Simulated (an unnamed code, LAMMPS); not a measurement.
**Gaps and forces of glassy Ga2O3 (115 atoms) up the ladder of functionals**

Wanted: a ladder of functionals for glassy Ga2O3 (115 atoms) at one geometry.

Calculated with the unnamed code; Kohn-Sham DFT, PBE, PAW (set soft_2), plane waves.

**What experiment says.** The optical band gap of a magnetron-sputtered, nitrogen-annealed Ga2O3 film, amorphous by X-ray diffraction but with some nanocrystallites and oxygen deficiency, was obtained from its UV-visible transmittance (“Ultra‐High Performance Amorphous Ga2O3 Photodetector Arrays for Solar‐Blind Imaging”, 2021, PMC8529488): optical gap 4.98 eV.

### 1. The starting structure

The cell holds 115 atoms: 46 Ga and 69 O. Its edges and angles: a = 11.054 Å, b = 11.054 Å, c = 11.054 Å, α = 90.0°, β = 90.0°, γ = 90.0°. 115 atoms (46 Fe, 69 O) placed at random at 4.52 g/cm³, melted at 4500 K for 20 ps at fixed volume with the Morse and Coulomb pair potential with partial charges (Pedone, Malavasi, Menziani, Cormack and Segre, J. Phys. Chem. B 110, 11780 (2006)). Quenched from 4500 K to 300 K at 100 K/ps and fixed volume, held 5 ps. Then Fe was replaced by Ga (the potential has no terms for the new elements, so the cell is a start for a DFT relaxation).

Limits known from the start: The quench rate of 100 K/ps far exceeds what a furnace or splat quench reaches, so expect more defects and frozen-in strain than in a real sample. The network of bonds at the start is that of the classical potential that made the cell, and needn't be the one that DFT or experiment would give. Only the Γ point is sampled, in a cell whose shortest periodic width is 11 Å.

### 2. The classical run that made the cell

A classical potential makes the cell.

This step: classical MD, Morse and Coulomb pair potential with partial charges (Pedone, Malavasi, Menziani, Cormack and Segre, J. Phys. Chem. B 110, 11780 (2006)) (LAMMPS 22 Jul 2025 - Update 4).

The input, in.lmp:

```
# melt-quench of Fe46O69
units metal
atom_style charge
boundary p p p
region box block 0 11.0541 0 11.0541 0 11.0541
create_box 2 box
mass 1 55.8450   # Fe
mass 2 15.9990   # O
create_atoms 1 random 46 24547 NULL overlap 1.5 maxtry 2000
create_atoms 2 random 69 24554 NULL overlap 1.5 maxtry 2000
pair_style hybrid/overlay pedone 5.5 coul/long 8.0
pair_coeff * * coul/long
pair_coeff 1 2 pedone 0.418981 1.620376 2.382183 2   # Fe-O
pair_coeff 2 2 pedone 0.042395 1.379316 3.618701 22   # O-O
set type 1 charge 1.8
set type 2 charge -1.2
kspace_style pppm 1.0e-4
neigh_modify delay 0 every 1 check yes
thermo_style custom step time temp pe press density
thermo_modify norm yes
timestep 0.002
thermo 100
min_style cg
minimize 1e-4 1e-4 200 2000
reset_timestep 0
velocity all create 4500 24548 mom yes dist gaussian
fix lim all nve/limit 0.05
fix lan all langevin 4500 4500 0.2 24549 zero yes
thermo 500
run 1000 post no
unfix lim
unfix lan
thermo 1666
fix md all nvt temp 4500 4500 0.2
run 10000 post no
unfix md
thermo 2100
fix md all nvt temp 4500 300 0.2
run 21000 post no
unfix md
thermo 1250
fix md all nvt temp 300 300 0.2
run 2500 post no
unfix md
write_dump all custom glass.dump id type xs ys zs modify sort id
```

The run is started by

```
lmp -in in.lmp -log none -nocite
```

Numbers of over 12 decimals in the logs are rounded to 6 here.

The log of the run:

```text
LAMMPS (22 Jul 2025 - Update 4)
Created orthogonal box = (0 0 0) to (11.0541 11.0541 11.0541)
Created 46 atoms
Created 69 atoms
PPPM initialization ...
  G vector (1/distance) = 0.38114501
  grid = 12 12 12
  estimated relative force accuracy = 5.7768836e-05
   Step          Time           Temp          PotEng         Press         Density
         0   0              0             -1.6762512      831856.38      4.5151927
        80   0.16           0             -13.133976     -133923.1       4.5151927
Minimization stats:
  Stopping criterion = energy tolerance
  Energy initial, next-to-last, final =
     -1.67625119670306  -13.1328680798404  -13.1339758100936
  Force two-norm initial, final = 328.2699 1.9135973
  Iterations, force evaluations = 80 96
   Step          Time           Temp          PotEng         Press         Density
         0   0              4500          -13.133976     -81486.937      4.5151927
       500   1              2126.9135     -12.846858     -79556.793      4.5151927
      1000   2              2307.0866     -12.829326     -76946.777      4.5151927
   Step          Time           Temp          PotEng         Press         Density
      1000   2              2307.0866     -12.829326     -76946.777      4.5151927
      1666   3.332          4404.1744     -12.440737      13818.58       4.5151927
      3332   6.664          5134.9525     -12.520042      7790.8926      4.5151927
      4998   9.996          5184.6925     -12.523405      17029.518      4.5151927
      6664   13.328         4908.7906     -12.653546     -43048.79       4.5151927
      8330   16.66          4221.0511     -12.41881       39571.589      4.5151927
      9996   19.992         4591.4822     -12.448771     -19571.155      4.5151927
[... 1 line left out ...]
   Step          Time           Temp          PotEng         Press         Density
[... 12 lines left out ...]
   Step          Time           Temp          PotEng         Press         Density
     32000   64             319.04685     -13.181643     -192247.28      4.5151927
     32500   65             301.08658     -13.183176     -181506.78      4.5151927
     33750   67.5           275.25421     -13.186559     -188264.74      4.5151927
     34500   69             274.91993     -13.181977     -184560.06      4.5151927
```

### 3. Plane-wave single point

This run is the reference for what follows, at a cutoff of 420 eV.

The input, input.yaml:

```yaml
crystal:
  lattice:
    - [11.0541, 0.0, 0.0]
    - [0.0, 11.0541, 0.0]
    - [0.0, 0.0, 11.0541]
  atoms:
    - { symbol: Ga, position: [0.42096, 0.69683, 0.6061] }
    - { symbol: Ga, position: [0.4636, 0.26136, 0.08352] }
    - { symbol: Ga, position: [0.05201, 0.46922, 0.82136] }
    - { symbol: Ga, position: [0.6929, 0.97188, 0.30714] }
    - { symbol: Ga, position: [0.18289, 0.74619, 0.83488] }
    - { symbol: Ga, position: [0.51305, 0.94637, 0.53189] }
    - { symbol: Ga, position: [0.51594, 0.5979, 0.01523] }
    - { symbol: Ga, position: [0.36943, 0.48264, 0.75753] }
    - { symbol: Ga, position: [0.74527, 0.75749, 0.52848] }
    - { symbol: Ga, position: [0.44283, 0.82185, 0.89284] }
    - { symbol: Ga, position: [0.80676, 0.47536, 0.00713] }
    - { symbol: Ga, position: [0.04596, 0.1998, 0.61167] }
    - { symbol: Ga, position: [0.23751, 0.24142, 0.8482] }
    - { symbol: Ga, position: [0.01722, 0.66868, 0.06088] }
    - { symbol: Ga, position: [0.7455, 0.80018, 0.03279] }
    - { symbol: Ga, position: [0.29482, 0.7388, 0.13072] }
    - { symbol: Ga, position: [0.04038, 0.9403, 0.18676] }
    - { symbol: Ga, position: [0.69937, 0.41455, 0.2237] }
    - { symbol: Ga, position: [0.64756, 0.51263, 0.72876] }
    - { symbol: Ga, position: [0.00572, 0.24692, 0.05691] }
    - { symbol: Ga, position: [0.27538, 0.97611, 0.66952] }
    - { symbol: Ga, position: [0.99996, 0.45326, 0.27171] }
    - { symbol: Ga, position: [0.88656, 0.19037, 0.32835] }
    - { symbol: Ga, position: [0.55763, 0.49028, 0.47794] }
    - { symbol: Ga, position: [0.22096, 0.49302, 0.46604] }
    - { symbol: Ga, position: [0.97455, 0.94205, 0.52192] }
    - { symbol: Ga, position: [0.95948, 0.99579, 0.84169] }
    - { symbol: Ga, position: [0.82792, 0.25981, 0.79301] }
    - { symbol: Ga, position: [0.18433, 0.21962, 0.31852] }
    - { symbol: Ga, position: [0.38369, 0.24559, 0.59144] }
    - { symbol: Ga, position: [0.52475, 0.1409, 0.81624] }
    - { symbol: Ga, position: [0.00969, 0.64253, 0.52874] }
    - { symbol: Ga, position: [0.81247, 0.6981, 0.26942] }
    - { symbol: Ga, position: [0.19824, 0.44752, 0.03264] }
    - { symbol: Ga, position: [0.66294, 0.85111, 0.77079] }
    - { symbol: Ga, position: [0.53163, 0.19312, 0.3486] }
    - { symbol: Ga, position: [0.86106, 0.42109, 0.50876] }
    - { symbol: Ga, position: [0.20596, 0.82938, 0.43798] }
    - { symbol: Ga, position: [0.24599, 0.99536, 0.99534] }
    - { symbol: Ga, position: [0.89727, 0.7188, 0.77423] }
    - { symbol: Ga, position: [0.76419, 0.15205, 0.07152] }
    - { symbol: Ga, position: [0.3663, 0.98193, 0.26821] }
    - { symbol: Ga, position: [0.53623, 0.7196, 0.29722] }
    - { symbol: Ga, position: [0.39576, 0.46518, 0.25958] }
    - { symbol: Ga, position: [0.53479, 0.00987, 0.05117] }
    - { symbol: Ga, position: [0.74996, 0.10128, 0.57818] }
    - { symbol: O, position: [0.141, 0.92504, 0.58095] }
    - { symbol: O, position: [0.76728, 0.41182, 0.83785] }
    - { symbol: O, position: [0.68458, 0.91855, 0.60892] }
    - { symbol: O, position: [0.1626, 0.66276, 0.48144] }
    - { symbol: O, position: [0.63823, 0.55085, 0.33192] }
    - { symbol: O, position: [0.49012, 0.54446, 0.63292] }
    - { symbol: O, position: [0.9112, 0.79768, 0.1358] }
    - { symbol: O, position: [0.11493, 0.61528, 0.93255] }
    - { symbol: O, position: [0.83232, 0.36092, 0.34722] }
    - { symbol: O, position: [0.75851, 0.83431, 0.3722] }
    - { symbol: O, position: [0.59246, 0.74829, 0.94968] }
    - { symbol: O, position: [0.64442, 0.50092, 0.07951] }
    - { symbol: O, position: [0.69126, 0.16802, 0.73038] }
    - { symbol: O, position: [0.99514, 0.41944, 0.99196] }
    - { symbol: O, position: [0.34778, 0.69269, 0.96201] }
    - { symbol: O, position: [0.39306, 0.55547, 0.40991] }
    - { symbol: O, position: [0.03067, 0.46229, 0.4569] }
    - { symbol: O, position: [0.129, 0.55277, 0.17516] }
    - { symbol: O, position: [0.42947, 0.62974, 0.18302] }
    - { symbol: O, position: [0.28677, 0.65738, 0.71075] }
    - { symbol: O, position: [0.92719, 0.08004, 0.17194] }
    - { symbol: O, position: [0.20795, 0.15082, 0.69894] }
    - { symbol: O, position: [0.60048, 0.18771, 0.99708] }
    - { symbol: O, position: [0.50472, 0.5198, 0.86095] }
    - { symbol: O, position: [0.5007, 0.79207, 0.72723] }
    - { symbol: O, position: [0.09983, 0.03824, 0.93996] }
    - { symbol: O, position: [0.16744, 0.26891, 0.01449] }
    - { symbol: O, position: [0.87543, 0.16037, 0.92758] }
    - { symbol: O, position: [0.66808, 0.73561, 0.18274] }
    - { symbol: O, position: [0.02821, 0.82004, 0.8176] }
    - { symbol: O, position: [0.81788, 0.32006, 0.10183] }
    - { symbol: O, position: [0.51263, 0.3131, 0.48697] }
    [... 31 atom lines left out ...]
    - { symbol: O, position: [0.88243, 0.55022, 0.17712] }
    - { symbol: O, position: [0.05126, 0.89037, 0.35781] }
    - { symbol: O, position: [0.68912, 0.97303, 0.11254] }
    - { symbol: O, position: [0.14519, 0.8268, 0.08495] }
    - { symbol: O, position: [0.98836, 0.57651, 0.69593] }
    - { symbol: O, position: [0.9336, 0.05767, 0.67298] }
kpoints:
  mp_grid: { grid: [1, 1, 1] }
hamiltonian:
  xc: pbe
scf:
  occupations: { method: fixed }
output:
  forces: true
  stress: true
  populations: true
  dos:
    method: { smearing: { sigma: 0.08 } }
    de: 0.1
    projected: { site_lists: { Ga: [Ga], O: [O] } }
  eigenvalues: true
  write_density: true
  write_potential: true
  volumetric_format: npy
```

The run is started by

```
dft run input.yaml --threads 6 --pin off --max-ram 102400MiB --backend cuda --events-out ev --progress --plain --runs-dir out
```

The log of the run:

```text
Engine: dft, x86_64-unknown-linux-gnu
Pseudopotentials: kind: paw
Pseudopotential: Ga, paw, valence charge 13, recommended cutoff 420 eV (normal), Ga.paw
Pseudopotential: O, paw, valence charge 6, recommended cutoff 420 eV (normal), O.paw
[... 5 lines on functional and potentials left out ...]
device memory: the entry about to start is reckoned to put 4.9 GiB on a device that reports 62.9 GiB free
GPU FFT provider: cuFFT
GPU libraries: cuBLAS 13.8.2, cuFFT 12.4.0, cuSOLVER 12.3.4
Crystal: 115 atoms, lattice volume = 1350.735 Å³
Basis set: ecut = 420 eV, 26529 PW (Γ), exchange–correlation on 150×150×150 points (8 copies of the dense FFT grid, shifted against one another)
Bands: 621, of which v1, the nominal top of the filled ones, is band 506 counted from 1 (505 counted from 0)
Symmetry: 1 space group operations
Space group: P1 (ITA 1), of the structure as read, at distance tolerance 1.1e-4 Å
k-points: 1
[... 5 lines on functional and potentials left out ...]
Initial density: superposition of atomic densities (neutral atoms: chi_scale 0, normalization atom), corrected by the library's trained network
Initial wavefunctions: pseudopotential atomic-orbital guess
GPU buffer pool allocated for 421875 grid points (all kernels)
GPU transforms: local potential and band sums: pruned to the plane-wave sphere, on 75×75×75
Functional: x = pbe(κ = 0.804, μ = 0.219515), c = pbe(β = 0.066725)
SCF iter   1: F=—  HF=-213181.609341 eV  |F-HF|=—  |Δ(HF+E_count)|=         —  Δρ=2.71e-3  dr2=1.02e-1  ethr=1.77e-3  ⟨swp⟩=5.0  Hψ=1796  notcnv=0  defer=112
preconditioner: auto → Resta (q_TF=auto, 2.600 Å⁻¹)  ε∞=4.8  [insulator: Δε(μ)=0.602 eV  Ē_g=16.469 eV  n_scr=388 (ndim 8)  ℏωp=32.1 eV  f_vac=0.051  ε∞_Penn≈4.8]
SCF iter   2: F=—  HF=-213181.607439 eV  |F-HF|=—  |Δ(HF+E_count)|=   1.90e-3  Δρ=1.54e-3  dr2=2.22e-2  ethr=1.00e-5  ⟨swp⟩=2.0  Hψ=1220  notcnv=0  defer=113
SCF iter   3: F=—  HF=-213181.610166 eV  |F-HF|=—  |Δ(HF+E_count)|=   2.73e-3  Δρ=7.14e-4  dr2=8.33e-3  ethr=2.20e-6  ⟨swp⟩=2.0  Hψ=978  notcnv=0  defer=113
SCF iter   4: F=—  HF=-213181.612357 eV  |F-HF|=—  |Δ(HF+E_count)|=   2.19e-3  Δρ=3.01e-4  dr2=1.24e-3  ethr=8.23e-7  ⟨swp⟩=2.0  Hψ=964  notcnv=0  defer=113
SCF iter   5: F=—  HF=-213181.609074 eV  |F-HF|=—  |Δ(HF+E_count)|=   3.28e-3  Δρ=1.34e-4  dr2=2.37e-4  ethr=1.23e-7  ⟨swp⟩=2.0  Hψ=971  notcnv=0  defer=108
SCF iter   6: F=—  HF=-213181.609128 eV  |F-HF|=—  |Δ(HF+E_count)|=   5.42e-5  Δρ=7.03e-5  dr2=6.63e-5  ethr=2.34e-8  ⟨swp⟩=2.0  Hψ=952  notcnv=0  defer=108
SCF iter   7: F=—  HF=-213181.611740 eV  |F-HF|=—  |Δ(HF+E_count)|=   2.61e-3  Δρ=1.91e-5  dr2=5.90e-6  ethr=6.55e-9  ⟨swp⟩=2.0  Hψ=964  notcnv=0  defer=108
SCF iter   8: F=—  HF=-213181.611745 eV  |F-HF|=—  |Δ(HF+E_count)|=   5.14e-6  Δρ=1.27e-5  dr2=2.18e-6  ethr=5.83e-10  ⟨swp⟩=2.0  Hψ=1018  notcnv=0  defer=108
SCF iter   9: F=—  HF=-213181.611745 eV  |F-HF|=—  |Δ(HF+E_count)|=   4.33e-7  Δρ=4.84e-6  dr2=3.51e-7  ethr=2.15e-10  ⟨swp⟩=2.0  Hψ=976  notcnv=0  defer=108
SCF iter  10: F=-213181.611746 eV  HF=-213181.611746 eV  |F-HF|=2.10e-8  |Δ(HF+E_count)|=   1.70e-7  Δρ=1.97e-6  dr2=5.77e-8  ethr=9.88e-12  ⟨swp⟩=17.0  Hψ=4959  notcnv=0
SCF 1 converged in 10 iterations: F = -213181.611746 eV  dr2 = 5.77e-8
  greatest PAW one-centre occupation: 0.998 electrons in one spin orbital (limit 2), on the Ga atom at site 9 (counted from 0), in its partial waves of l = 2
SCF converged after 10 iterations
Free energy (F): -213181.611746 eV
Harris-Foulkes:  -213181.611746 eV  (|F-HF|=2.10e-8)
Internal energy: -213181.611746 eV  (E = F + TS)
E sigma→0 (E₀):  -213181.611746 eV
Fermi energy:    7.077129 eV
--- Per-component energies (eV) ---
  E_band       = -2559.451202
  E_kinetic    = 17247.168802
  E_local      = -111037.223668  (includes V_loc(G=0)·N_el)
  E_nonlocal   = 23206.006588
  E_hartree    = 49562.851872
  E_xc         = -8115.608428
  E_vxc        = -8982.204865  (∫ρ·V_xc dr)
  E_paw        = -102818.955447  (= ΣΔE_a)
  E_vpaw       = -22119.069474  (= ΣTr[D̂ρ^β])
  E_aug_tail   = 0.161573  (compensation charges beyond the density's cutoff)
  E_ewald      = -81226.013038
  E_smearing   = -0.000000  (= −TS)
  E_closure    = 0.000000  (closes the sum)
  Σ components = -213181.611746   (vs F -213181.611746, Δ=0.00e0)
--- Forces (eV/Å), atoms counted from 1 ---
  atom   1  Ga     0.42007867     1.96652427     0.14720070
  atom   2  Ga    -0.47420384    -0.42810357     0.20556809
  atom   3  Ga    -0.58403785    -0.83178119    -0.07600543
  atom   4  Ga    -0.81329215     1.47618094    -0.49972994
  atom   5  Ga     1.05635088    -0.55127274    -0.40308684
  atom   6  Ga     0.73654096     0.43745911    -0.03708536
  atom   7  Ga     0.30333403    -0.02286192    -0.37702998
  atom   8  Ga    -0.52031262     0.28825717    -0.56848886
  atom   9  Ga    -0.09783533    -0.01401707    -0.24258881
  atom  10  Ga    -0.17693716     0.18024246    -0.80521909
  atom  11  Ga     0.66848450     0.37681702    -1.03690828
  atom  12  Ga    -0.31906635     0.39291276     1.21837085
  atom  13  Ga     0.09705733    -0.82540969     0.21667399
  atom  14  Ga    -1.06078528     0.10503025     0.91552270
[...]
atom 114  O     -0.18051328     0.46870548     0.30025917
  atom 115  O      0.60287429    -0.45027290     0.34440935
  max |Σ_I F_I| component: 3.75e-5 eV/Å
--- Stress (GPa, compression-positive) ---
      -12.405817       1.835472       1.044433
        1.835472     -11.966754      -0.099746
        1.044433      -0.099746     -12.445009
  P = ⅓ Tr σ = -12.2725 GPa (-122.725 kbar)
--- Band table (eV) ---
  k-point 0: bands = ["-11.7625", "-11.5758", "-11.4591", "-11.4558", [... 605 levels ...], "16.5865", "16.6339", "16.6569", "16.6942", "16.7807", "16.8016", "16.8859", "16.9070", "16.9597", "17.0152", "17.0574", "17.0658"]
--- Löwdin populations: 115 sites ---
  site symbol       q [e]
     0     Ga     11.9933
     1     Ga     11.9750
     2     Ga     11.9972
[...]
114      O      6.6280
  spilling = 0.002973 (of n_electrons = 1012.000000)
```

Elapsed: 4.2 s, on 1 × NVIDIA H100 80GB HBM3 with 6 threads of AMD EPYC 7R13 (Zen 3), shared host; peak memory 1.2 GiB.

That memory is the host's; the program planned up to 4.9 GiB on the GPU.

Read from the output:

```yaml
free_energy: -213181.6117 eV
free_energy_per_atom: -1853.7531 eV/atom
scf_cycles: 10
pressure: -12.27 GPa
r_m_s_force_component: 0.6008 eV/Å
longest_force: 2.293 eV/Å
fermi_energy: 7.077 eV
spacing_of_highest_filled_and_lowest_empty_level: 0.5754 eV
spilling_of_the_projection: 0.002973
```

The r.m.s. force component of 0.60 eV/Å and the pressure of -12 GPa set the scale for the differences below.

(Continued in part 2 of 4.)

[Logs are printed without paths, hosts, clocks, repeated set-up lines and the standing remarks that a program may print on its own settings, such as how far it seeks lower states.]

[Hosts, paths, dates, database ids (printed as entryN), source tags and the programs' standing remarks are cut or masked in the printed files.]
